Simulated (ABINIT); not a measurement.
# TlBr (Pm-3m): G0W0 with and without spin-orbit coupling

Aim: spinor G0W0 for TlBr (Pm-3m) beside the scalar-relativistic result.

Calculated with ABINIT 10.8.3; PBE and many-body steps on it, plane waves.

### Step 1. Starting point

It takes space group Pm-3m (No. 221, cubic). The conventional cell has a = 3.980 Å, b = 3.980 Å, c = 3.980 Å, α = 90.00°, β = 90.00°, γ = 90.00°. Nearest to Tl lie 8 Br at 3.45 Å. Nearest to Br lie 8 Tl at 3.45 Å. Farther neighbours and most contacts between anions are not listed.

The cell and positions come from the Crystallography Open Database and are kept as given unless a step says otherwise. Spin-orbit coupling is left out unless a step names it.

### Step 2. Empty states on the mesh, 2×2×2 mesh, 44 bands

This step: ABINIT 10.8.3; DFT, PBE, plane waves, norm-conserving pseudopotentials.

The sums over transitions need many empty states on a uniform mesh; this step solves for them.

The input, run.abi:

```
acell 3*1.0 Angstrom
rprim 
  3.980000000000 0.000000000000 0.000000000000
  0.000000000000 3.980000000000 0.000000000000
  0.000000000000 0.000000000000 3.980000000000
ntypat 2
znucl 81 35
natom 2
typat 1 2
xred 
  0.000000000000 0.000000000000 0.000000000000
  0.500000000000 0.500000000000 0.500000000000
pp_dirpath "pseudos"
pseudos "Tl.upf, Br.upf"
ecut 27
ngkpt 2 2 2
nshiftk 1
shiftk 0 0 0
kptopt 1
chksymbreak 0
iscf -2
irdden 1
istwfk *1
nband 44
nbdbuf 4
tolwfr 1e-09
nstep 60
prtvol 0
indata_prefix "in"
outdata_prefix "out"
tmpdata_prefix "tmp"
```

Launch:

```
$ OMP_NUM_THREADS=1 mpirun -n 4 abinit run.abi > log
```

Numbers of over 12 decimals in the logs are rounded to 6 here.

Output:

```text
.Version 10.8.3 of ABINIT. v10.8.2 released Aug 2026.

 Symmetries : space group Pm -3 m (#221); Bravais cP (primitive cubic)
[... echo of the input left out ...]
== DATASET  1 ==================================================================
-   mpi_nproc: 4, omp_nthreads: 1 (-1 if OMP is not activated)

--- !DatasetInfo
iteration_state: {dtset: 1, }
dimensions: {natom: 2, nkpt: 4, mband: 44, nsppol: 1, nspinor: 1, nspden: 1, mpw: 2897, }
cutoff_energies: {ecut:  27.0, pawecutdg:  -1.0, }
[...]
0.83858    0.83858    0.83858    0.86891    0.95876    0.95876    0.95876    1.02424
   1.15468    1.15468    1.20155    1.20155    1.20155    1.35438    1.37017    1.37017
   1.37017    1.38484    1.38484    1.38484
 prteigrs : prtvol=0 or 1, do not print more k-points.

== END DATASET(S) ==============================================================
================================================================================

 -outvars: echo values of variables after computation  --------
            nband          44
             nkpt           4
          spgroup         221
 [... the other variables as echoed above ...]

 Calculation completed.
```

The job ended after 4.1 s (4 MPI ranks of Arm Neoverse V2, shared host; peak memory 0.25 GiB).

Numbers from this step:

- gap: 1.863 eV
- k of the valence top: 0.5, 0, 0
- k of the conduction bottom: 0.5, 0, 0
- least direct gap: 1.863 eV
- k points computed: 4
- lowest point of the top converged band, above the valence top: 30.63 eV

On this mesh the gap is 1.863 eV.

The density comes from a self-consistent run that is not shown.

### Step 3. Screening, 2×2×2 mesh, 40 bands, screening to 98 eV

The RPA dielectric matrix is built and inverted for each q.

This step: RPA screening on PBE, plane waves, norm-conserving pseudopotentials.

run.abi, as its differences from that of step 2:

```diff
@@ -20,10 +20,11 @@
 chksymbreak 0
-iscf -2
-irdden 1
 istwfk *1
-nband 44
-nbdbuf 4
-tolwfr 1e-09
-nstep 60
-prtvol 0
+occopt 1
+irdwfk 1
+optdriver 3
+nband 40
+ecuteps 3.6
+inclvkb 0
+awtr 1
+symchi 1
 indata_prefix "in"
```

Output:

```text
.Version 10.8.3 of ABINIT. v10.8.2 released Aug 2026.

 Symmetries : space group Pm -3 m (#221); Bravais cP (primitive cubic)
[... echo of the input left out ...]
== DATASET  1 ==================================================================
-   mpi_nproc: 4, omp_nthreads: 1 (-1 if OMP is not activated)

--- !DatasetInfo
iteration_state: {dtset: 1, }
dimensions: {natom: 2, nkpt: 4, mband: 40, nsppol: 1, nspinor: 1, nspden: 1, mpw: 2897, }
cutoff_energies: {ecut:  27.0, pawecutdg:  -1.0, }
electrons: {nelect:   2.00000000E+01, charge:   0.00000000E+00, occopt:   1.00000000E+00, tsmear:   1.00000000E-02, }

 SCREENING: Calculation of the susceptibility and dielectric matrices

 Based on a program developped by R.W. Godby, V. Olevano, G. Onida, and L. Reining.
 Incorporated in ABINIT by V. Olevano, G.-M. Rignanese, and M. Torrent.
.Using double precision arithmetic ; gwpc =  8

[... cell and pseudopotentials left out ...]
--------------------------------------------------------------------------------

 ==== K-mesh for the wavefunctions ====
 Number of points in the irreducible wedge :     4
[... list of points left out ...]
 Together with 48 symmetry operations and time-reversal symmetry
 yields     8 points in the full Brillouin Zone.

 ==== Q-mesh for the screening function ====
 Number of points in the irreducible wedge :     4
[... list of points left out ...]
 Together with 48 symmetry operations and time-reversal symmetry
 yields     8 points in the full Brillouin Zone.

 setmesh: FFT mesh size selected  =    24x   24x   24
          total number of points  =        13824

 vcoul_init : cutoff-mode = AUXILIARY_FUNCTION
 q-points for optical limit:   1
     1)      0.000010    0.000020    0.000030

- screening: taking advantage of time-reversal symmetry
- Maximum band index for partially occupied states nbvw = 10
- Remaining bands to be divided among processors   nbcw = 30
- Number of bands treated by each node ~7

 Number of electrons calculated from density =   20.0000; Expected =   20.0000
 average of density, n =  0.047009
 r_s =    1.7189
 omega_plasma =   20.9145 [eV]

 calculating chi0 at frequencies [eV] :
  1    0.000000E+00    0.000000E+00
  2    0.000000E+00    2.091451E+01

--------------------------------------------------------------------------------
  q-point number  1        q = ( 0.000000, 0.000000, 0.000000) [r.l.u.]
--------------------------------------------------------------------------------
[... chi0 elements left out ...]
 For q-point:  0.000010 0.000020 0.000030
  dielectric constant =  12.7577
  dielectric constant without local fields =  13.9582

  Average fulfillment of the sum rule on Im[epsilon] for q-point    1 :     49.73  [%]
[... wings left out ...]
  q-point number  2        q = ( 0.500000, 0.000000, 0.000000) [r.l.u.]
--------------------------------------------------------------------------------
[... chi0 elements left out ...]
  Average fulfillment of the sum rule on Im[epsilon] for q-point    2 :     68.31  [%]

 [... 2 further q-points ...]
```

It took 2.4 s on 4 MPI ranks; peak memory 0.09 GiB; 9 s of CPU time.

This step gave:

- ε∞ with local fields, on this mesh, along the program's q direction: 12.76
- the same without local fields: 13.96
- plasma frequency: 20.91 eV
- plane waves in the screening matrix: 147

Local fields lower ε∞ by 9 %. On a Γ-centred mesh this coarse the value itself is usually too large, while a short band sum pulls it down.

### Step 4. Scalar-relativistic

The self-energy is evaluated for the states that the input lists, and the levels follow from it, in one-shot runs by the linearised quasiparticle equation.

This step: G0W0 on PBE, plane waves, norm-conserving pseudopotentials.

run.abi, as its differences from that of step 3:

```diff
@@ -23,8 +23,17 @@
 irdwfk 1
-optdriver 3
+optdriver 4
 nband 40
+gwcalctyp 0
+ecutsigx 27
+symsigma 1
+nkptgw 2
+kptgw 
+  0.5000000000 0.0000000000 0.0000000000
+  0.0000000000 0.0000000000 0.0000000000
+bdgw 
+  8 13
+  8 12
 ecuteps 3.6
-inclvkb 0
-awtr 1
-symchi 1
+irdscr 1
+ppmodel 1
 indata_prefix "in"
```

Output:

```text
.Version 10.8.3 of ABINIT. v10.8.2 released Aug 2026.

 Symmetries : space group Pm -3 m (#221); Bravais cP (primitive cubic)
[... echo of the input left out ...]
== DATASET  1 ==================================================================
-   mpi_nproc: 4, omp_nthreads: 1 (-1 if OMP is not activated)

--- !DatasetInfo
iteration_state: {dtset: 1, }
dimensions: {natom: 2, nkpt: 4, mband: 40, nsppol: 1, nspinor: 1, nspden: 1, mpw: 2897, }
cutoff_energies: {ecut:  27.0, pawecutdg:  -1.0, }
electrons: {nelect:   2.00000000E+01, charge:   0.00000000E+00, occopt:   1.00000000E+00, tsmear:   1.00000000E-02, }

 SIGMA: Calculation of the GW corrections

 Based on a program developped by R.W. Godby, V. Olevano, G. Onida, and L. Reining.
 Incorporated in ABINIT by V. Olevano, G.-M. Rignanese, and M. Torrent.
.Using double precision arithmetic ; gwpc =  8

[... cell and pseudopotentials left out ...]
--------------------------------------------------------------------------------

 ==== K-mesh for the wavefunctions ====
 Number of points in the irreducible wedge :     4
[... list of points left out ...]
 Together with 48 symmetry operations and time-reversal symmetry
 yields     8 points in the full Brillouin Zone.

 ==== Q-mesh for screening function ====
 Number of points in the irreducible wedge :     4
[... list of points left out ...]
 Together with 48 symmetry operations and time-reversal symmetry
 yields     8 points in the full Brillouin Zone.

 vcoul_init : cutoff-mode = AUXILIARY_FUNCTION
 q-points for optical limit:   1
     1)      0.000010    0.000020    0.000030
 setmesh: FFT mesh size selected  =    36x   36x   36
          total number of points  =        46656

 Number of electrons calculated from density =   20.0000; Expected =   20.0000
 average of density, n =  0.047009
 r_s =    1.7189
 omega_plasma =   20.9145 [eV]

 === KS Band Gaps ===
  >>>> For spin  1
   Minimum direct gap =   1.8632 [eV], located at k-point      :   0.5000  0.0000  0.0000
   Fundamental gap    =   1.8632 [eV], Top of valence bands at :   0.5000  0.0000  0.0000
                                       Bottom of conduction at :   0.5000  0.0000  0.0000
 SIGMA fundamental parameters:
 PLASMON POLE MODEL  1
 number of plane-waves for SigmaX                 2897
 number of plane-waves for SigmaC and W            147
 number of plane-waves for wavefunctions          2897
 number of bands                                    40
 number of independent spin polarizations            1
 number of spinorial components                      1
 number of k-points in IBZ                           4
 number of q-points in IBZ                           4
 number of symmetry operations                      48
 number of k-points in BZ                            8
 number of q-points in BZ                            8
 number of frequencies for dSigma/dE                 9
 frequency step for dSigma/dE [eV]                0.25
 number of omega for Sigma on real axis              0
 max omega for Sigma on real axis  [eV]           0.00
 zcut for avoiding poles [eV]                     0.10

 EPSILON^-1 parameters (SCR file):
 dimension of the eps^-1 matrix on file            147
 dimension of the eps^-1 matrix used               147
 number of plane-waves for wavefunctions          2897
 number of bands                                    40
 number of q-points in IBZ                           4
 number of frequencies                               2
 number of real frequencies                          1
 number of imag frequencies                          1

 matrix elements of self-energy operator (all in [eV])

 Perturbative Calculation

--- !SelfEnergy_ee
iteration_state: {dtset: 1, }
kpoint     : [   0.500,    0.000,    0.000, ]
spin       : 1
KS_gap     :    1.863
QP_gap     :    2.325
Delta_QP_KS:    0.462
data: !SigmaeeData |
     Band     E0 <VxcDFT>   SigX SigC(E0)      Z dSigC/dE  Sig(E)    E-E0       E
        8   1.391 -13.101 -16.613   3.387   0.774  -0.292 -13.198  -0.097   1.294
        9   1.391 -13.101 -16.613   3.387   0.774  -0.292 -13.198  -0.097   1.294
       10   2.190 -13.375 -15.870   2.342   0.786  -0.273 -13.495  -0.120   2.070
       11   4.053  -8.537  -5.207  -2.906   0.808  -0.238  -8.194   0.342   4.396
       12   7.964  -9.384  -5.600  -3.049   0.804  -0.243  -8.793   0.591   8.554
       13   7.964  -9.384  -5.600  -3.049   0.804  -0.243  -8.793   0.591   8.554

--- !SelfEnergy_ee
iteration_state: {dtset: 1, }
kpoint     : [   0.000,    0.000,    0.000, ]
spin       : 1
KS_gap     :    8.318
QP_gap     :    9.207
Delta_QP_KS:    0.889
data: !SigmaeeData |
     Band     E0 <VxcDFT>   SigX SigC(E0)      Z dSigC/dE  Sig(E)    E-E0       E
        8   0.893 -12.426 -16.077   3.369   0.774  -0.291 -12.645  -0.219   0.674
        9   0.893 -12.426 -16.077   3.369   0.774  -0.291 -12.645  -0.219   0.674
       10   0.893 -12.426 -16.077   3.369   0.774  -0.291 -12.645  -0.219   0.674
       11   9.211  -7.982  -3.334  -3.816   0.806  -0.241  -7.311   0.670   9.881
       12   9.211  -7.982  -3.334  -3.816   0.806  -0.241  -7.311   0.670   9.881

== END DATASET(S) ==============================================================
================================================================================

 -outvars: echo values of variables after computation  --------
           etotal      0.0000000000E+00
            nband          40
             nkpt           4
          spgroup         221
 [... the other variables as echoed above ...]

 Calculation completed.
```

It took 2.7 s on 4 MPI ranks; peak memory 0.12 GiB; 10 s of CPU time.

Numbers from this step:

```
G0W0 gap on the points computed              : 2.326 eV
starting gap on the mesh                     : 1.863 eV
k of the valence top                         : 0.5, 0, 0
k of the conduction bottom                   : 0.5, 0, 0
Z at the valence top                         : 0.786
Z at the conduction bottom                   : 0.808
least direct G0W0 gap on the computed points : 2.326 eV
```

The gap on the mesh goes from 1.86 eV to 2.33 eV, a correction of +0.46 eV.

### Step 5. Empty states on the mesh, 2×2×2 mesh, 88 bands

This step: DFT, PBE with spin-orbit coupling, plane waves, norm-conserving pseudopotentials.

run.abi, as its differences from that of step 4:

```diff
@@ -15,2 +15,3 @@
 ecut 27
+nspinor 2
 ngkpt 2 2 2
@@ -20,20 +21,10 @@
 chksymbreak 0
+iscf -2
+irdden 1
 istwfk *1
-occopt 1
-irdwfk 1
-optdriver 4
-nband 40
-gwcalctyp 0
-ecutsigx 27
-symsigma 1
-nkptgw 2
-kptgw 
-  0.5000000000 0.0000000000 0.0000000000
-  0.0000000000 0.0000000000 0.0000000000
-bdgw 
-  8 13
-  8 12
-ecuteps 3.6
-irdscr 1
-ppmodel 1
+nband 88
+nbdbuf 8
+tolwfr 1e-09
+nstep 60
+prtvol 0
 indata_prefix "in"
```

Output:

```text
.Version 10.8.3 of ABINIT. v10.8.2 released Aug 2026.

 Symmetries : space group Pm -3 m (#221); Bravais cP (primitive cubic)
[... echo of the input left out ...]
== DATASET  1 ==================================================================
-   mpi_nproc: 4, omp_nthreads: 1 (-1 if OMP is not activated)

--- !DatasetInfo
iteration_state: {dtset: 1, }
dimensions: {natom: 2, nkpt: 4, mband: 88, nsppol: 1, nspinor: 2, nspden: 1, mpw: 2897, }
cutoff_energies: {ecut:  27.0, pawecutdg:  -1.0, }
[...]
1.20691    1.20691    1.35192    1.35192    1.35483    1.35483    1.37842    1.37842
   1.37842    1.37842    1.38436    1.38436    1.38436    1.38436    1.38436    1.38436
 prteigrs : prtvol=0 or 1, do not print more k-points.

== END DATASET(S) ==============================================================
================================================================================

 -outvars: echo values of variables after computation  --------
            nband          88
             nkpt           4
          spgroup         221
 [... the other variables as echoed above ...]

 Calculation completed.
```

Run time: 17 s. Hardware: 4 MPI ranks; peak memory 0.3 GiB.

This step gave:

```yaml
gap: 1.241 eV
k_of_the_valence_top: 0.5, 0, 0
k_of_the_conduction_bottom: 0.5, 0.5, 0.5
least_direct_gap: 1.644 eV
k_points_computed: 4
lowest_point_of_the_top_converged_band_above_the_valence_top: 30.65 eV
```

On this mesh the gap is 1.241 eV.

The density comes from a self-consistent run that is not shown, made with spin-orbit coupling and fully relativistic files.

### Step 6. Screening, 2×2×2 mesh, 80 bands, screening to 98 eV

This step: RPA screening on PBE with spin-orbit coupling, plane waves, norm-conserving pseudopotentials.

run.abi, as its differences from that of step 5:

```diff
@@ -21,10 +21,11 @@
 chksymbreak 0
-iscf -2
-irdden 1
 istwfk *1
-nband 88
-nbdbuf 8
-tolwfr 1e-09
-nstep 60
-prtvol 0
+occopt 1
+irdwfk 1
+optdriver 3
+nband 80
+ecuteps 3.6
+inclvkb 0
+awtr 1
+symchi 1
 indata_prefix "in"
```

Output:

```text
.Version 10.8.3 of ABINIT. v10.8.2 released Aug 2026.

 Symmetries : space group Pm -3 m (#221); Bravais cP (primitive cubic)
[... echo of the input left out ...]
== DATASET  1 ==================================================================
-   mpi_nproc: 4, omp_nthreads: 1 (-1 if OMP is not activated)

--- !DatasetInfo
iteration_state: {dtset: 1, }
dimensions: {natom: 2, nkpt: 4, mband: 80, nsppol: 1, nspinor: 2, nspden: 1, mpw: 2897, }
cutoff_energies: {ecut:  27.0, pawecutdg:  -1.0, }
electrons: {nelect:   2.00000000E+01, charge:   0.00000000E+00, occopt:   1.00000000E+00, tsmear:   1.00000000E-02, }

 SCREENING: Calculation of the susceptibility and dielectric matrices

 Based on a program developped by R.W. Godby, V. Olevano, G. Onida, and L. Reining.
 Incorporated in ABINIT by V. Olevano, G.-M. Rignanese, and M. Torrent.
.Using double precision arithmetic ; gwpc =  8

[... cell and pseudopotentials left out ...]
--------------------------------------------------------------------------------

 ==== K-mesh for the wavefunctions ====
 Number of points in the irreducible wedge :     4
[... list of points left out ...]
 Together with 48 symmetry operations and time-reversal symmetry
 yields     8 points in the full Brillouin Zone.

 ==== Q-mesh for the screening function ====
 Number of points in the irreducible wedge :     4
[... list of points left out ...]
 Together with 48 symmetry operations and time-reversal symmetry
 yields     8 points in the full Brillouin Zone.

 setmesh: FFT mesh size selected  =    24x   24x   24
          total number of points  =        13824

 vcoul_init : cutoff-mode = AUXILIARY_FUNCTION
 q-points for optical limit:   1
     1)      0.000010    0.000020    0.000030

- screening: taking advantage of time-reversal symmetry
- Maximum band index for partially occupied states nbvw = 20
- Remaining bands to be divided among processors   nbcw = 60
- Number of bands treated by each node ~15

 Number of electrons calculated from density =   20.0000; Expected =   20.0000
 average of density, n =  0.047009
 r_s =    1.7189
 omega_plasma =   20.9145 [eV]

 calculating chi0 at frequencies [eV] :
  1    0.000000E+00    0.000000E+00
  2    0.000000E+00    2.091451E+01

--------------------------------------------------------------------------------
  q-point number  1        q = ( 0.000000, 0.000000, 0.000000) [r.l.u.]
--------------------------------------------------------------------------------
[... chi0 elements left out ...]
 For q-point:  0.000010 0.000020 0.000030
  dielectric constant =  16.0977
  dielectric constant without local fields =  17.6315

  Average fulfillment of the sum rule on Im[epsilon] for q-point    1 :     49.70  [%]
[... wings left out ...]
  q-point number  2        q = ( 0.500000, 0.000000, 0.000000) [r.l.u.]
--------------------------------------------------------------------------------
[... chi0 elements left out ...]
  Average fulfillment of the sum rule on Im[epsilon] for q-point    2 :     68.35  [%]

 [... 2 further q-points ...]
```

Wall time 5.5 s (4 MPI ranks); peak memory 0.56 GiB; 21 s of CPU time.

This step gave:

```
ε∞ with local fields, on this mesh, along the program's q direction : 16.10
the same without local fields                                       : 17.63
plasma frequency                                                    : 20.91 eV
plane waves in the screening matrix                                 : 147
```

(Continued in part 2 of 2.)

[Paths, hosts, dates, memory and timing lines, banners, echoed tables and standing remarks are left out of the program output.]

[Logs are printed without paths, hosts, clocks, repeated set-up lines and the standing remarks that a program may print on its own settings, such as how far it seeks lower states.]

[Runs of the session that timed out or met a known fault of the program may be left out.]

[Hosts, paths, dates, database ids (printed as entryN), source tags and the programs' standing remarks are cut or masked in the printed files.]

[G0W0 gaps are taken among the corrected bands and points alone; a level outside them can change the order at an edge.]

[Where the unnamed code stands beside ABINIT at settings called matched, ABINIT's density can come from a denser mesh and the files from another edition; pairs whose starting gaps differed by over 0.03 eV were left out, so agreement reads better than it is.]
